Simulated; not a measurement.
# YVO4 (I4_1/amd): V_O, q = 0, part 2 of 2

Wanted: the geometry of V_O at charge 0 in YVO4 (I4_1/amd), and the states that it brings. We take a cell of 24 host atoms with 1 O taken out.

Plane-wave PAW DFT, PBEsol; relaxation and single points of a defect supercell.

So far: The structure; Relaxation, PBEsol.

## (3) Single point

Level of this step: plane-wave PAW DFT, PBEsol; single point of a neutral defect supercell on the structure relaxed with PBEsol; PAW set soft_1.

Defect states can disperse in a cell of this size, so the energy is taken again at a 2×2×2 shifted mesh, on the relaxed structure. This run also reports how far each state near the gap is spread, and the spin density at the nuclei.

The sampling is now a 2×2×2 shifted mesh.

The input, q0_M2.point/input.yaml:

```yaml
crystal:
  checkpoint: "../q0_M2.relax.run"
  host: checkpoint
basis:
  ecutwfc: 420
  xc_grid: 2
hamiltonian:
  xc: pbesol
  pseudopotentials: { kind: paw, paw: { folder: soft_1 }, xc_functional: pbe }
kpoints:
  mp_grid: { grid: [2, 2, 2], shift: [0.5, 0.5, 0.5] }
magnetization:
  spin_polarized: true
  initial_magnetization: 2
  spin_locking: { lock_magnetization: hard }
scf:
  occupations: { method: fermi_dirac, width: 0.01 }
  max_iter: 60
output:
  forces: true
  eigenvalues: true
  charged_corrections:
    epsilon: [4.01, 4.01, 4.89]
    static_epsilon: [9.78, 9.78, 15.47]
    defect_position: [0.184622, 0.5, 0.575205]
  eigenstates: { localisation: true }
  populations: true
  efg: {}
  band_densities: [{ bands: [v1, v1] }, { bands: [c1, c1] }]
  write_density: true
  write_potential: true
  volumetric_format: npy
  elf: true
checkpoint:
  read: "../q0_M2.relax.run"
  write: "../q0_M2.point.run"
  compress: false
  write_wavefunctions: false
  write_every: 100000
```

Launch:

```
$ dft run input.yaml --threads 4 --pin off --max-ram 15073MiB --backend cpu --events-out ev --progress --plain --runs-dir out
```

Numbers of over 12 decimals in the logs are rounded to 6 here.

The program printed:

```text
[...]
crystal.checkpoint: the structure is that of <dir>, a `relax` run, at its step 15: its result, under pbesol at a charge of 0 e; 23 atoms read, 0 with a starting moment; crystal.structure_sha256 for this input is
Y: output.efg is read without spin–orbit coupling, which moves field gradients at and beside such atoms by some per cent and up to a factor of two; PAW files take it under magnetization.noncollinear and magnetization.spin_orbit
[...]
Crystal: 23 atoms, lattice volume = 315.274 Å³
Basis set: ecut = 420 eV, 6121 PW (Γ), exchange–correlation on 96×96×90 points (8 copies of the dense FFT grid, shifted against one another)
Bands: 117, of which v1, the nominal top of the filled ones, is band 93 counted from 1 (92 counted from 0)
Symmetry: 1 space group operations
[...]
k-points: 4 of 8 (time reversal used)
[...]
Stability of the state it starts from, as read at its close in the collinear treatment: not read negative (Ritz values of 1 − χ₀K, real part plus size of imaginary part, from 0.77 to 0.86, by its mixing steps under no symmetry); [...]
Starting moments: Σ|m| = 2 μB on 23 of 23 sites; this step starts from the density that it was given
[...]
iter 1 solved again at ethr=3.52e-6 eV; its pass at ethr=3.10e-3 eV (dr2=6.55e-3 eV) is discarded
[...]
SCF iter  10: F=-35164.244396 eV  HF=-35164.244396 eV  |F-HF|=7.44e-9  |Δ(HF+E_count)|=   7.57e-8  Δρ=2.17e-6 (↑2.17e-6 ↓2.09e-6)  dr2=4.52e-8  dr2_m=2.60e-9  M=2.000 μB ∫|m|=2.197 μB  ethr=5.38e-11  ⟨swp⟩=8.6  Hψ=5089  notcnv=0
SCF 1 converged in 10 iterations: F = -35164.244396 eV  dr2 = 4.52e-8
[...]
SCF converged after 10 iterations
[...]
Magnetization: 2.0000 μB (94.0000 up, 92.0000 down)
Absolute magnetization: 2.2016 μB (∫|ρ↑−ρ↓|, with the PAW one-centre terms)
[...]
Per-site moments (μB) at R_I (Å): [(0.0055042, 0.927294), (0.00830735, 0.892535), (0.024908, 0.922275), [... 20 left out ...]
Free energy (F): -35164.244396 eV
[...]
Internal energy: -35164.244247 eV  (E = F + TS)
E sigma→0 (E₀):  -35164.244321 eV
Entropy (-TS):   -0.000149 eV (-0.006 meV/atom)
Fermi energy:    9.335676 (↑ 9.335676, ↓ 7.741721) eV
[...]
--- Forces (eV/Å), atoms counted from 1 ---
  atom   1  Y      0.01954270     0.01893280    -0.00914893
  atom   2  Y      0.03298328     0.01628865     0.02394001
  atom   3  Y      0.01272875    -0.02251369    -0.06231569
  [... 3 atoms left out ...]
  atom   7  V     -0.01963766     0.09182500    -0.04110841
  [... 2 atoms left out ...]
  atom  10  O      0.02010896     0.01051141    -0.01630123
  atom  11  O     -0.01124737     0.00872417    -0.06117471
  [... 1 atom left out ...]
  atom  13  O     -0.00160624    -0.02357200    -0.00232362
  [... 1 atom left out ...]
  atom  15  O     -0.03522936    -0.03005143     0.07119893
  atom  16  O      0.01367749    -0.04842755    -0.03176297
  [... 3 atoms left out ...]
  atom  20  O     -0.03250714    -0.00757576     0.10250575
  [... 1 atom left out ...]
  atom  22  O      0.00837159    -0.04611921     0.02549378
  [... 1 atom left out ...]
  max |Σ_I F_I| component: 4.52e-5 eV/Å
--- PAW observables at the nuclei: V_zz in 10²¹ V/m², potentials from the cell's mean, atoms counted from 1 ---
  [... 2 lines on atoms farther from the defect left out ...]
  atom   2  Y  V_zz =    +6.244011   η = 0.8332   by run symmetry: allowed
            electrostatic potential = -5713.543461 V   contact ρ = 458740.867994 e/Å³   contact ρ_s (e/Å³): all electrons +0.357224, valence +0.358263
  atom   3  Y  V_zz =    +7.115685   η = 0.8132   by run symmetry: allowed
[...]
atom   7  V  V_zz =   -12.548626   η = 0.3263   by run symmetry: allowed
[...]
atom  10  O  V_zz =    -1.924457   η = 0.3661   by run symmetry: allowed
[...]
atom  11  O  V_zz =    +1.333595   η = 0.6827   by run symmetry: allowed
[...]
atom  13  O  V_zz =    +1.275350   η = 0.7061   by run symmetry: allowed
[...]
atom  15  O  V_zz =    +2.055799   η = 0.1621   by run symmetry: allowed
[...]
atom  16  O  V_zz =    +0.780476   η = 0.6671   by run symmetry: allowed
[...]
atom  20  O  V_zz =    +2.093793   η = 0.8571   by run symmetry: allowed
[...]
atom  22  O  V_zz =    +1.422011   η = 0.4483   by run symmetry: allowed
[...]
--- Band table (eV; the first three rows and the last of 8) ---
[...]
[... further k-points left out ...]
--- Löwdin populations: 23 sites ---
  site symbol       q [e]    m [muB]
     0      Y      9.8948     0.0202
     1      Y      9.8803     0.0707
     2      Y      9.9456     0.1323
  [... 3 atoms left out ...]
     6      V     11.8508     1.5851
  [... 2 atoms left out ...]
     9      O      6.6063    -0.0006
    10      O      6.6040     0.0062
  [... 1 atom left out ...]
    12      O      6.6052     0.0062
  [... 1 atom left out ...]
    14      O      6.6586     0.0154
    15      O      6.6147    -0.0234
  [... 3 atoms left out ...]
    19      O      6.6292     0.0069
  [... 1 atom left out ...]
    21      O      6.6088    -0.0358
  [... 1 atom left out ...]
  spilling = 0.003803 (of n_electrons = 186.000000)
--- Band densities, each state counted as filled ---
  window                                       electrons  max residual (eV)  cut levels
  bands: [v1, v1]                    1.000000 + 1.000000             1.6e-4           0
  bands: [c1, c1]                    1.000000 + 1.000000             4.7e-5           0
```

The job ended after 13 s (4 threads of Intel Xeon Platinum 8488C (Sapphire Rapids), shared host; peak memory 1.1 GiB).

Under PBEsol at a 2×2×2 shifted mesh the largest force component on this structure is 0.10 eV/Å, so it isn't at rest in these settings.

States next to the filling edge at the first k-point, on the run's own zero (eigenstates.tsv). The participation number counts the atoms that a state is spread over, of 23; bands count from 0.

```tsv
spin	band	energy (eV)	occupation	participation	largest share on	share
down	86	5.459	1.00	13.0	O15	0.14
down	87	5.573	1.00	9.5	O23	0.16
down	88	5.608	1.00	11.6	O12	0.14
down	89	5.703	1.00	10.2	O21	0.15
down	90	5.729	1.00	12.3	O15	0.14
down	91	5.974	1.00	11.2	O15	0.14
down	92	9.507	0.00	7.7	V6	0.27
down	93	9.604	0.00	4.7	V6	0.42
down	94	9.831	0.00	4.2	V8	0.44
down	95	9.885	0.00	6.9	V6	0.25
down	96	9.964	0.00	4.8	V5	0.42
up	88	5.601	1.00	11.6	O12	0.14
up	89	5.699	1.00	9.7	O21	0.16
up	90	5.723	1.00	12.7	O15	0.14
up	91	5.972	1.00	11.1	O15	0.14
up	92	8.114	1.00	2.2	V7	0.68
up	93	9.266	1.00	2.6	V7	0.61
up	94	9.485	0.00	6.7	V6	0.27
up	95	9.612	0.00	4.8	V7	0.39
up	96	9.690	0.00	2.8	V6	0.58
up	97	9.826	0.00	3.3	V8	0.53
up	98	9.907	0.00	6.5	V8	0.31
```

Under PBEsol at the first k-point of a 2×2×2 shifted mesh, the highest filled state is spin up, spread over 3 of 23 atoms, and the lowest empty one, 0.22 eV above it, is spin up, spread over 7 of 23 atoms.

Löwdin populations of the atoms near the centre, and their excess over far atoms of the same element, which can also hold differences between inequivalent host sites (the log counts sites from 0):

```tsv
atom	distance from the centre (Å)	electrons	excess
V7	1.75	11.851	0.274
Y2	2.45	9.880	-0.006
O20	2.49	6.629	0.033
Y3	2.54	9.946	0.060
O15	2.56	6.659	0.063
O22	2.85	6.609	0.013
O16	2.87	6.615	0.019
O13	2.91	6.605	0.009
```

The largest moments in the atoms' spheres: V7 0.87, V6 0.05, O22 -0.04, V5 0.03, O16 -0.03, Y3 0.02 μB.

Isotropic hyperfine couplings from the contact spin densities (Fermi contact term with core polarisation, no dipolar part), the largest:

```tsv
atom	isotope	distance from the centre (Å)	contact spin density (e/Å³)	A (MHz)
V7	51V	1.75	3.99	348.1
Y2	89Y	2.45	0.357	-5.8
O20	17O	2.49	0.0951	-4.3
V5	51V	3.79	-0.0431	-3.8
Y3	89Y	2.54	0.214	-3.5
O13	17O	2.91	0.0672	-3.0
O11	17O	2.92	0.0667	-3.0
O22	17O	2.85	-0.0601	2.7
O16	17O	2.87	-0.0525	2.4
V8	51V	4.67	-0.0227	-2.0
```

Spin density in the ac plane at fractional y = 0.500, through the centre, with atoms of Y and V and O within 0.45 Å of it.

Ten even steps from '_' (0.0 e/Å³) to '@' (1.3 e/Å³), each cell a mean:
```
________________________________________
..____________________________________..
++..______________________________..--**
@@++::..__________________________..++@@
@@**--..__________________________..--##
++--::..______________________________::
......__________________________________
________________________________________
________________________________________
________________________________________
________________________________________
________________________________________
________________________________________
________________________________________
________________________________________
________________________________________
________________________________________
```
Columns run along a (7.1 Å), rows up along c (6.2 Å). Atoms in or near the plane, at fractional coordinates: Y at (0.52, 0.50), Y at (0.99, 0.23), V at (0.48, 0.00), V at (0.00, 0.75), O at (0.83, 0.54), O at (0.67, 0.16), O at (0.31, 0.20).

Electrostatic potential energy in the ac plane at fractional y = 0.500, through the centre, with atoms of Y and V and O within 0.45 Å of it. With pseudopotentials it is smooth inside the atoms' cores, unlike the true potential.

Ten even steps from '_' (-47 eV) to '@' (11 eV), each cell a mean:
```
@@@@@@@@@@@@%%++::::::--##@@@@@@@@@@@@@@
**##%%@@@@@@@@%%++----**%%@@@@@@@@@@%%**
::--##@@@@@@@@@@%%##%%%%@@@@@@@@@@%%++::
::::++%%@@@@@@@@@@@@@@@@@@@@@@@@@@##--::
::::++@@@@@@@@@@@@@@%%@@@@@@@@@@@@##--::
--==##@@@@@@@@@@%%##**##%%@@@@@@####++--
##%%@@@@@@@@@@%%**--..::++%%@@++----**##
@@@@@@@@@@@@@@%%==______::**%%--..::++@@
@@@@@@@@@@@@@@##--______..**%%++----##@@
%%%%@@@@@@@@@@%%++..____--##@@@@##%%%%%%
==**%%@@@@@@@@@@%%++==++##%%@@@@@@%%**==
__::**%%@@##**##@@%%%%%%%%@@@@@@@@**::__
____++%%%%--::==%%@@@@@@##++**%%%%++..__
__..++%%##::..::##%%%%%%==..::**%%++..__
::==##@@%%==--==**++++**--..::**@@##==::
**##@@@@@@@@%%**--::::==++==++%%@@@@%%**
@@@@@@@@@@@@%%++::::::::**@@@@@@@@@@@@@@
```
Columns run along a (7.1 Å; values clipped at the 3rd and 97th percentile), rows up along c (6.2 Å). Atoms in or near the plane, at fractional coordinates: Y at (0.52, 0.50), Y at (0.99, 0.23), V at (0.48, 0.00), V at (0.00, 0.75), O at (0.83, 0.54), O at (0.67, 0.16), O at (0.31, 0.20).

Valence density in the ac plane at fractional y = 0.500, through the centre, with atoms of Y and V and O within 0.45 Å of it. It is the smooth field of the valence electrons, not physical close to the nuclei.

Ten steps, logarithmic in the rise over the least value, from '0' (0 e/Å³) to '9' (14 e/Å³), each cell a mean:
```
11000014798621000011
42100002466310000123
76310001222100000257
98410000111100001379
97410000011100012369
75310000123311134456
32100001356542357753
11000002466653478853
10000002566663367752
21000001466652234432
43101122234431112234
65312454322223211356
66424776421245532466
66424787422468753466
64223676444478852245
32112344687556631123
11000124899743310011
```
Columns run along a (7.1 Å), rows up along c (6.2 Å). Atoms in or near the plane, at fractional coordinates: Y at (0.52, 0.50), Y at (0.99, 0.23), V at (0.48, 0.00), V at (0.00, 0.75), O at (0.83, 0.54), O at (0.67, 0.16), O at (0.31, 0.20).

## (4) A series in k-mesh

The input, q0_M2.s0/input.yaml:

```yaml
crystal:
  checkpoint: "../q0_M2.relax.run"
  host: checkpoint
basis:
  ecutwfc: 420
  xc_grid: 2
hamiltonian:
  xc: pbesol
  pseudopotentials: { kind: paw, paw: { folder: soft_1 }, xc_functional: pbe }
kpoints:
  mp_grid: { grid: [1, 1, 1] }
magnetization:
  spin_polarized: true
  initial_magnetization: 2
  spin_locking: { lock_magnetization: hard }
scf:
  occupations: { method: fermi_dirac, width: 0.01 }
  max_iter: 60
output:
  forces: true
  eigenvalues: true
  charged_corrections:
    epsilon: [4.01, 4.01, 4.89]
    static_epsilon: [9.78, 9.78, 15.47]
    defect_position: [0.184622, 0.5, 0.575205]
checkpoint:
  read: "../q0_M2.relax.run"
  write: "../q0_M2.s0.run"
  compress: false
  write_wavefunctions: false
  write_every: 100000
```

Single points on the same structure, on Intel Xeon Platinum 8488C (Sapphire Rapids), shared host:

```tsv
setting	threads	energy less the last (eV)	largest force (eV/Å)	SCF cycles	time	peak memory (GiB)
1x1x1 Gamma	4	0.4329	0.979	19	3.2 s	0.60
1x1x1 zone corner	4	-0.5284	0.555	14	2.7 s	0.68
2x2x2 Gamma	4	-0.0063	0.201	15	12 s	1.4
2x2x2 shifted	4	0.0104	0.103	10	8.8 s	1.1
3x3x3 Gamma	4	0.0000	0.195	15	34 s	1.5
```

From the caveats of place-levels on the PBEsol run of this state at a 2×2×2 shifted mesh, each cut to its opening words:

- charge 0 (2 μB): its displacements don't fall off away from the defect: farther atoms stand 0.053 Å off the host's places

## (5) Results

* charge: 0
* total moment: 2.00 μB, locked in the input
* energy over the lowest state of this charge, uncorrected: 0.32 eV
* energy gained in the first finished relaxation of this state as set up: 1.03 eV, from the randomly displaced start
* largest displacement from the ideal sites: 0.22 Å
* atoms nearest to the centre: V 1.75, Y 2.45, O 2.49, Y 2.54, O 2.56, O 2.85, O 2.87 Å
* highest filled state at the first k-point: spin up, spread over 3 of 23 atoms
* lowest empty state at the first k-point: 0.22 eV above it, spin up, spread over 7 of 23 atoms
* largest contact hyperfine coupling: 348 MHz (51V, V7)

At charge 0 the cell relaxes by 1.03 eV from its start (a figure that depends in part on that start) in its first finished relaxation; after the last one (PBEsol) atoms stand up to 0.22 Å from the ideal sites; at the first k-point the highest filled state is spread over 3 of 23 atoms and the lowest empty one lies 0.22 eV above it. place-levels (PBEsol) holds charge 0 at 0 μB (lowest) and 2 μB (0.32 eV over the lowest), and puts (+1/0) at 2.44 eV and (0/−1) at 2.94 eV (with band filling) above the valence top, with a gap of 2.93 eV. Another run of this charge, with another spin or start, lies 0.32 eV lower under PBEsol at a 2×2×2 shifted mesh, so this is not the ground state. The energy fell by 1.027 eV from the randomly displaced start; against the sites as typed, O15 ends farthest off, by 0.22 Å, once the mean shift is taken out. What this leaves open: the images are only 6.2 Å apart; PBEsol makes the gap too small and tends to spread out bound carriers; force components of up to 0.10 eV/Å remain in a run at the final settings.

[Logs are printed without paths, hosts, clocks, repeated set-up lines and the standing remarks that a program may print on its own settings, such as how far it seeks lower states.]

[Hosts, paths, dates, database ids (printed as entryN), source tags and the programs' standing remarks are cut or masked in the printed files.]

[A defect's name tells the site on which it was built; relaxed atoms can leave that site.]

[For some hosts the program warned that the k-mesh of the response run may be too coarse for force constants and the static dielectric constant; such warnings are not shown here.]
